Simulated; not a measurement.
# From HSE06 to G0W0: Te2Mo (layers cut from the bulk crystal), part 2 of 2

Wanted: the gap of Te2Mo (layers cut from the bulk crystal) with a many-body correction, and the time that it takes.

HSE06, then G0W0 on it, plane waves, PAW. Known limits of the many-body steps: finite bands, screening cutoff and k mesh; no spin-orbit coupling in G0W0.

So far. Step 2 (HSE06 levels on the mesh and at listed points): Over mesh and listed points the gap is 1.729 eV, from k = (0.333, 0.333, 0.000) to k = (0.167, 0.167, 0.000). The least direct gap found is 1.800 eV, at k = (0.333, 0.333, 0.000).

In doubt: masses and optical values from hybrid runs of this build are listed as unsure (step 3), which bears on the screening that GW takes from such a start.

### Step 3. G0W0 on the 9×9×1 mesh

G0W0 replaces the xc potential by a self-energy built once from the orbitals of the start. Levels are corrected in the window of bands that the input names, at points of the mesh.

This step: G0W0 on HSE06, plane waves, PAW.

The input, input.yaml:

```yaml
crystal:
  lattice:
    - [3.4442427173, 0.0, 0.0]
    - [-1.7221213586, 2.98280169, 0.0]
    - [0.0, 0.0, 30.5]
  atoms:
    - { symbol: Te, position: [0.3333333333, 0.6666666667, 0.4404695171] }
    - { symbol: Mo, position: [0.6666666667, 0.3333333333, 0.5] }
    - { symbol: Te, position: [0.3333333333, 0.6666666667, 0.5595304829] }
  periodic: [true, true, false]
kpoints:
  mp_grid: { grid: [9, 9, 1] }
hamiltonian:
  xc: hse06
scf:
  occupations: { method: fixed }
gw:
  n_empty_bands: 330
  ecut_chi: 60
  qp_bands: [v2, c2]
  qp_kpoints: band_edges
  screening: { model: contour_deformation }
```

Run with:

```bash
> dft run input.yaml --threads 32 --pin off --max-ram 129024MiB --backend cuda --events-out ev --progress --plain --runs-dir out --devices 1 --max-vram 157GiB  # rebuilt from the run's record
```

Numbers of over 12 decimals in the logs are rounded to 6 here.

Output:

```text
GPUs: using 1 of 1 available (devices: 1).
[...]
Crystal: 3 atoms, lattice volume = 313.342 Å³
Basis set: ecut = 420 eV, 6089 PW (Γ)
Bands: 28, of which v1, the nominal top of the filled ones, is band 23 counted from 1 (22 counted from 0)
Symmetry: 12 space group operations
[...]
k-points: 12 of 81 (time reversal used)
[...]
SCF iter   1: F=—  HF=-18916.633495 eV  |F-HF|=—  |Δ(HF+E_count)|=         —  Δρ=2.55e-3  dr2=9.10e-3  ethr=1.77e-3  ⟨swp⟩=11.9  Hψ=1520  notcnv=0
[...]
SCF iter   2: F=—  HF=-18916.640805 eV  |F-HF|=—  |Δ(HF+E_count)|=   7.31e-3  Δρ=1.24e-3  dr2=3.79e-3  ethr=1.98e-5  ⟨swp⟩=6.1  Hψ=1154  notcnv=0  defer=8
[...]
SCF iter   5: F=-18916.642970 eV  HF=-18916.642958 eV  |F-HF|=1.24e-5  |Δ(HF+E_count)|=   2.80e-4  Δρ=7.44e-5  dr2=6.67e-6  ethr=5.83e-7  ⟨swp⟩=5.2  Hψ=874  notcnv=0  defer=7
SCF 1 stopped early in 5 iterations: F = -18916.642970 eV  dr2 = 6.67e-6
[...]
Frozen-core exchange: fock
SCF iter   1: F=—  HF=-18927.562204 eV  |F-HF|=—  |Δ(HF+E_count)|=         —  Δρ=4.96e-3  dr2=1.75e-1  ethr=1.45e-7  ⟨swp⟩=12.7  Hψ=2050  notcnv=0
[...]
SCF iter   2: F=—  HF=-18927.660420 eV  |F-HF|=—  |Δ(HF+E_count)|=   9.82e-2  Δρ=8.84e-3  dr2=9.95e-1  ethr=1.45e-7  ⟨swp⟩=8.3  Hψ=1974  notcnv=0  recentre
[...]
hybrid outer 1: dexx = +8.281e-3 eV, tail = 1.09e-4 eV
[...]
SCF 3 converged in 3 iterations: F = -18927.541522 eV  dr2 = 8.76e-8
[...]
--- G₀W₀: contour deformation, 6 samples at zero and on the imaginary axis and 2 off it, 81 q-points, 330 empty bands' worth ---
  eigenvalues of the whole cell's RPA ε∞ on this k-mesh (on a slab, of 1 + 4πα/V) = 1.1953, 4.1660, 4.1660; static W/v taken at q = 0 is 0.450118
  gw.qp_kpoints: band_edges: 11 of 12 stored k-points solved, in 1 pass; an edge of the gap read off the rows below is read off those points alone
    valence top: of the k-points left out ik 0 came nearest to being solved in a further pass, in band 23 (counted from 1, as in the quasiparticle table): it holds the edge there only if its correction is more favourable than any solved in that band by at least 0.744 eV; those differ by 0.219 eV
    conduction bottom: of the k-points left out ik 0 came nearest to being solved in a further pass, in band 24 (counted from 1, as in the quasiparticle table): it holds the edge there only if its correction is more favourable than any solved in that band by at least 2.189 eV; those differ by 0.209 eV
    ik  band        ε_KS         Σx   Σc(E_QP)       V_xc       Z   E_QP_lin       E_QP  E_QP is
     1    22     -6.0104   -17.9320     1.1182   -17.0218  0.7544    -5.8033    -5.8024  root
     1    23     -5.9313   -17.9057     0.8977   -17.2400  0.7346    -5.7005    -5.6993  root
     1    24     -1.8209   -11.9546    -3.5308   -15.8845  0.7330    -1.4162    -1.4218  root
     1    25     -1.8128   -12.6350    -3.4691   -16.6005  0.7525    -1.3089    -1.3165  root
     2    22     -6.3465   -18.9453     1.3670   -17.9238  0.7274    -6.0042    -6.0010  root
     2    23     -6.1092   -18.2427     0.9857   -17.5359  0.7311    -5.8321    -5.8303  root
     2    24     -3.0068   -12.3798    -3.3517   -16.1856  0.7473    -2.5471    -2.5526  root
     2    25     -2.2599   -13.0412    -3.5046   -17.0762  0.7541    -1.7220    -1.7296  root
     3    22     -6.3934   -17.7398     1.1184   -16.8812  0.7273    -6.1354    -6.1335  root
     3    23     -5.7483   -18.0894     1.0777   -17.2556  0.7468    -5.5056    -5.5044  root
     3    24     -3.1498   -13.1751    -3.5304   -17.1960  0.7381    -2.6527    -2.6593  root
     3    25     -2.6996   -14.2638    -3.4286   -18.2273  0.7345    -2.1561    -2.1647  root
     4    22     -6.1978   -16.8302     1.0766   -15.9085  0.7414    -6.0434    -6.0428  root
     4    23     -5.3610   -17.0088     0.9795   -16.1719  0.7627    -5.2187    -5.2183  root
     4    24     -2.9708   -15.6526    -3.6132   -19.8739  0.7244    -2.3521    -2.3628  root
     4    25     -2.7804   -13.8680    -3.8731   -18.2330  0.7248    -2.2808    -2.2886  root
     5    22     -5.9848   -18.3790     0.9481   -17.7128  0.7317    -5.7047    -5.7029  root
     5    23     -5.9575   -16.8410     1.2375   -15.6966  0.7628    -5.8646    -5.8644  root
     5    24     -2.7363   -12.2516    -3.3385   -16.0356  0.7477    -2.2850    -2.2908  root
     5    25     -2.3787   -13.1671    -3.4566   -17.1686  0.7555    -1.8261    -1.8338  root
     6    22     -6.3479   -16.6948     1.4472   -15.3158  0.7586    -6.2798    -6.2797  root
     6    23     -5.8089   -18.7599     1.0181   -18.0535  0.7340    -5.4992    -5.4971  root
     6    24     -3.3635   -12.6874    -3.2127   -16.3831  0.7485    -2.8748    -2.8805  root
     6    25     -2.5893   -13.8648    -3.6415   -18.0045  0.7313    -2.0831    -2.0912  root
     7    22     -6.9364   -17.2950     1.6885   -15.7270  0.7435    -6.8164    -6.8159  root
     7    23     -5.5113   -17.7801     0.8561   -17.1485  0.7445    -5.2878    -5.2868  root
     7    24     -3.1959   -13.5817    -3.3971   -17.4926  0.7389    -2.6752    -2.6822  root
     7    25     -2.6776   -15.1839    -3.9352   -19.6706  0.7181    -2.1159    -2.1262  root
     8    22     -6.8693   -16.4381     1.4480   -15.0969  0.7399    -6.7629    -6.7625  root
     8    23     -5.3598   -17.1993     0.7439   -16.6312  0.7488    -5.1846    -5.1840  root
     8    24     -2.9880   -15.3314    -3.6713   -19.5839  0.7238    -2.3969    -2.4068  root
     8    25     -2.5221   -14.6841    -3.9962   -19.1899  0.7166    -2.0030    -2.0125  root
     9    22     -6.6679   -16.9944     1.6135   -15.4673  0.7518    -6.5816    -6.5814  root
     9    23     -5.5827   -18.3502     0.8081   -17.8256  0.7346    -5.3008    -5.2991  root
     9    24     -3.3660   -12.9829    -3.2229   -16.6941  0.7456    -2.8719    -2.8777  root
     9    25     -2.6035   -15.3657    -4.0295   -19.9462  0.7151    -2.0419    -2.0525  root
    10    22     -7.1576   -17.7663     1.8138   -16.1087  0.7357    -7.0021    -7.0014  root
    10    23     -5.3481   -17.8561     0.5592   -17.5424  0.7367    -5.1037    -5.1026  root
    10    24     -3.1295   -14.7680    -3.5666   -18.8865  0.7290    -2.5692    -2.5777  root
    10    25     -2.5404   -12.6404    -3.5112   -16.6582  0.7499    -2.0270    -2.0339  root
    11    22     -7.3230   -18.3362     1.9033   -16.6394  0.7282    -7.1178    -7.1164  root
    11    23     -5.1379   -18.0162     0.3844   -17.8903  0.7357    -4.8806    -4.8794  root
    11    24     -3.3403   -15.1206    -3.5112   -19.2071  0.7302    -2.7566    -2.7650  root
    11    25     -2.8477   -12.5935    -3.4352   -16.5431  0.7522    -2.3267    -2.3333  root
```

The job ended after 29 s (1 × NVIDIA GB200 with 32 threads of Arm Neoverse V2, shared host; peak memory 2.6 GiB).

This step gave:

```
bands summed                                    : 353
plane waves in the screening matrix             : 327
q-points in the mesh                            : 81
G0W0 gap over the corrected points              : 1.999 eV
k of the valence top                            : 0.3333, 0.3333, 0
k of the conduction bottom                      : 0.1111, 0.2222, 0
starting gap on the mesh                        : 1.772 eV
Z at the valence top                            : 0.7357
Z at the conduction bottom                      : 0.7485
least direct G0W0 gap over the corrected points : 2.114 eV
```

Over 11 of 12 irreducible mesh points the G0W0 gap is 1.999 eV, from k = (0.333, 0.333, 0.000) to k = (0.111, 0.222, 0.000). The HSE06 gap of this run on the mesh is 1.772 eV. Other states bound it: the two that bound the G0W0 gap lie 1.774 eV apart in HSE06, so state for state the correction is 1.999 − 1.774 = +0.225 eV, while gap against gap it is 1.999 − 1.772 = +0.227 eV. The start of this run differs from the step before in mesh (6×6×1 and 9×9×1).

Labels follow the order of the start: v1 is the top filled band, c1 the lowest empty one; levels that stay degenerate share a row, the window can cut a multiplet, doubted levels are not marked in this list, bands outside the window were not corrected, and the list may be a part of the corrected levels. The levels before and after the correction (eV, zero at the valence-band top of each column):

```
       conduction bottom  valence top
HSE06               1.77         0.00
 G0W0               2.00         0.00
```

```
                    level  occupation  energy (eV)
HSE06  (0.111 0.222 0) v2           2       -1.210
HSE06  (0.111 0.222 0) v1           2       -0.671
HSE06  (0.111 0.222 0) c1           0        1.774
HSE06  (0.111 0.222 0) c2           0        2.549
HSE06  (0.333 0.333 0) v2           2       -2.185
HSE06  (0.333 0.333 0) v1           2        0.000
HSE06  (0.333 0.333 0) c1           0        1.798
HSE06  (0.333 0.333 0) c2           0        2.290
 G0W0  (0.111 0.222 0) v2           2       -1.400
 G0W0  (0.111 0.222 0) v1           2       -0.618
 G0W0  (0.111 0.222 0) c1           0        1.999
 G0W0  (0.111 0.222 0) c2           0        2.788
 G0W0  (0.333 0.333 0) v2           2       -2.237
 G0W0  (0.333 0.333 0) v1           2        0.000
 G0W0  (0.333 0.333 0) c1           0        2.114
 G0W0  (0.333 0.333 0) c2           0        2.546
```

The parts of the quasiparticle energy for the two states that bound the G0W0 gap, in eV on the run's own scale (QP = start + Σx + Σc − Vxc, with Σc at the quasiparticle energy):

```
             edge                      k  band   start       Σx      Σc      Vxc      Z      QP
      valence top  (0.333, 0.333, 0.000)    23  −5.138  −18.016   0.384  −17.890  0.736  −4.879
conduction bottom  (0.111, 0.222, 0.000)    24  −3.364  −12.687  −3.213  −16.383  0.749  −2.881
```

For a hybrid start, Vxc holds its share of exact exchange.

### Step 4. The runs together

Each gap is the least one over the points named; times are wall times on shared hosts, not benchmarks. A G0W0 time includes the run's own self-consistent start. Runs with listed points see these and the mesh alone, so an edge that moves elsewhere is missed.

```
     level   mesh       files, cutoff  bands summed, screening                            points  gap (eV)            valence top      conduction bottom  least direct gap (eV)   time
     HSE06  6×6×1  soft_2 PAW, 420 eV                        -            mesh and listed points     1.729  (0.333, 0.333, 0.000)  (0.167, 0.167, 0.000)                  1.800  4.5 s
G0W0@HSE06  9×9×1  soft_2 PAW, 420 eV               353, 60 eV  11 of 12 irreducible mesh points     1.999  (0.333, 0.333, 0.000)  (0.111, 0.222, 0.000)                  2.114   29 s
```

### Step 5. What came out

| Quantity | Value |
| --- | --- |
| HSE06 gap over mesh and listed points | 1.729 eV, from k = (0.333, 0.333, 0.000) to k = (0.167, 0.167, 0.000) |
| G0W0@HSE06 gap over 11 of 12 irreducible mesh points | 1.999 eV, from k = (0.333, 0.333, 0.000) to k = (0.111, 0.222, 0.000) |
| GW settings | 9×9×1 mesh, 330 empty bands, screening to 60 eV |
| known limits | finite bands, screening cutoff and k mesh; no spin-orbit coupling in G0W0 |

In words: Over 11 of 12 irreducible mesh points the G0W0 gap is 1.999 eV, from k = (0.333, 0.333, 0.000) to k = (0.111, 0.222, 0.000). The HSE06 gap of this run on the mesh is 1.772 eV. Other states bound it: the two that bound the G0W0 gap lie 1.774 eV apart in HSE06, so state for state the correction is 1.999 − 1.774 = +0.225 eV, while gap against gap it is 1.999 − 1.772 = +0.227 eV. The valence state moves by −4.879 − (−5.138) = +0.259 eV and the conduction state by −2.881 − (−3.364) = +0.483 eV, on the run's own scale; how far single levels stand from their limit in bands is not shown. Over mesh and listed points, HSE06 puts the conduction bottom at k = (0.167, 0.167, 0.000), where no G0W0 correction was computed. The G0W0 gap over the whole zone is therefore not known from this run; at its settings it can only be equal to or under the 1.999 eV found, and no correction is carried over from another point. For the start itself the gap is 1.729 eV over mesh and listed points and 1.772 eV on the mesh of the G0W0 run, in runs that differ in mesh (6×6×1 and 9×9×1). No second run with other bands and screening cutoff is shown, so the distance to the basis limit is not known. On another start, G0W0@PBEsol runs of this series (9×9×1 mesh, soft_2 PAW; not shown as steps) give 1.741 eV with 313 bands and 55 eV and 1.756 eV with 734 bands and 100 eV. G0W0 on other starts in this series, not shown as steps and not all at these settings: 1.741 eV on PBEsol (9×9×1, soft_2 PAW, 313 bands, 55 eV). Two runs of this series at another level, not shown as steps, test spin-orbit coupling. PBEsol+SOC against PBEsol: 1.119 − 1.271 = −0.152 eV, with the same mesh, set of files (read in its fully relativistic form for the spin-orbit run) and cutoff, and both edges at the same k points. The spin-orbit run sees mesh and listed points alone, so its gap is an upper bound: the coupling can move an edge off these points, the more so as this crystal has no centre of inversion, and the change over the zone, its sign included where it is small, is not known. What spin-orbit coupling does to the G0W0 levels was not computed, so no sum with the G0W0 gap is formed. The G0W0 runs are scalar-relativistic. No pair of G0W0 runs that differ in the mesh alone is shown (9×9×1 is a supercell whose nearest images lie 31 Å apart), so the error from the mesh is not known here. G0W0 is shown with one set of atomic data (soft_2 PAW), so the error from the files is not known here.

[Paths, hosts, dates, memory and timing lines, banners, echoed tables and standing remarks are left out of the program output.]

[Logs are printed without paths, hosts, clocks, repeated set-up lines and the standing remarks that a program may print on its own settings, such as how far it seeks lower states.]

[Runs of the session that timed out or met a known fault of the program may be left out.]

[Cells called generated may have been cut or substituted from an entry of the Crystallography Open Database or the Materials Project.]

[Hosts, paths, dates, database ids (printed as entryN), source tags and the programs' standing remarks are cut or masked in the printed files.]
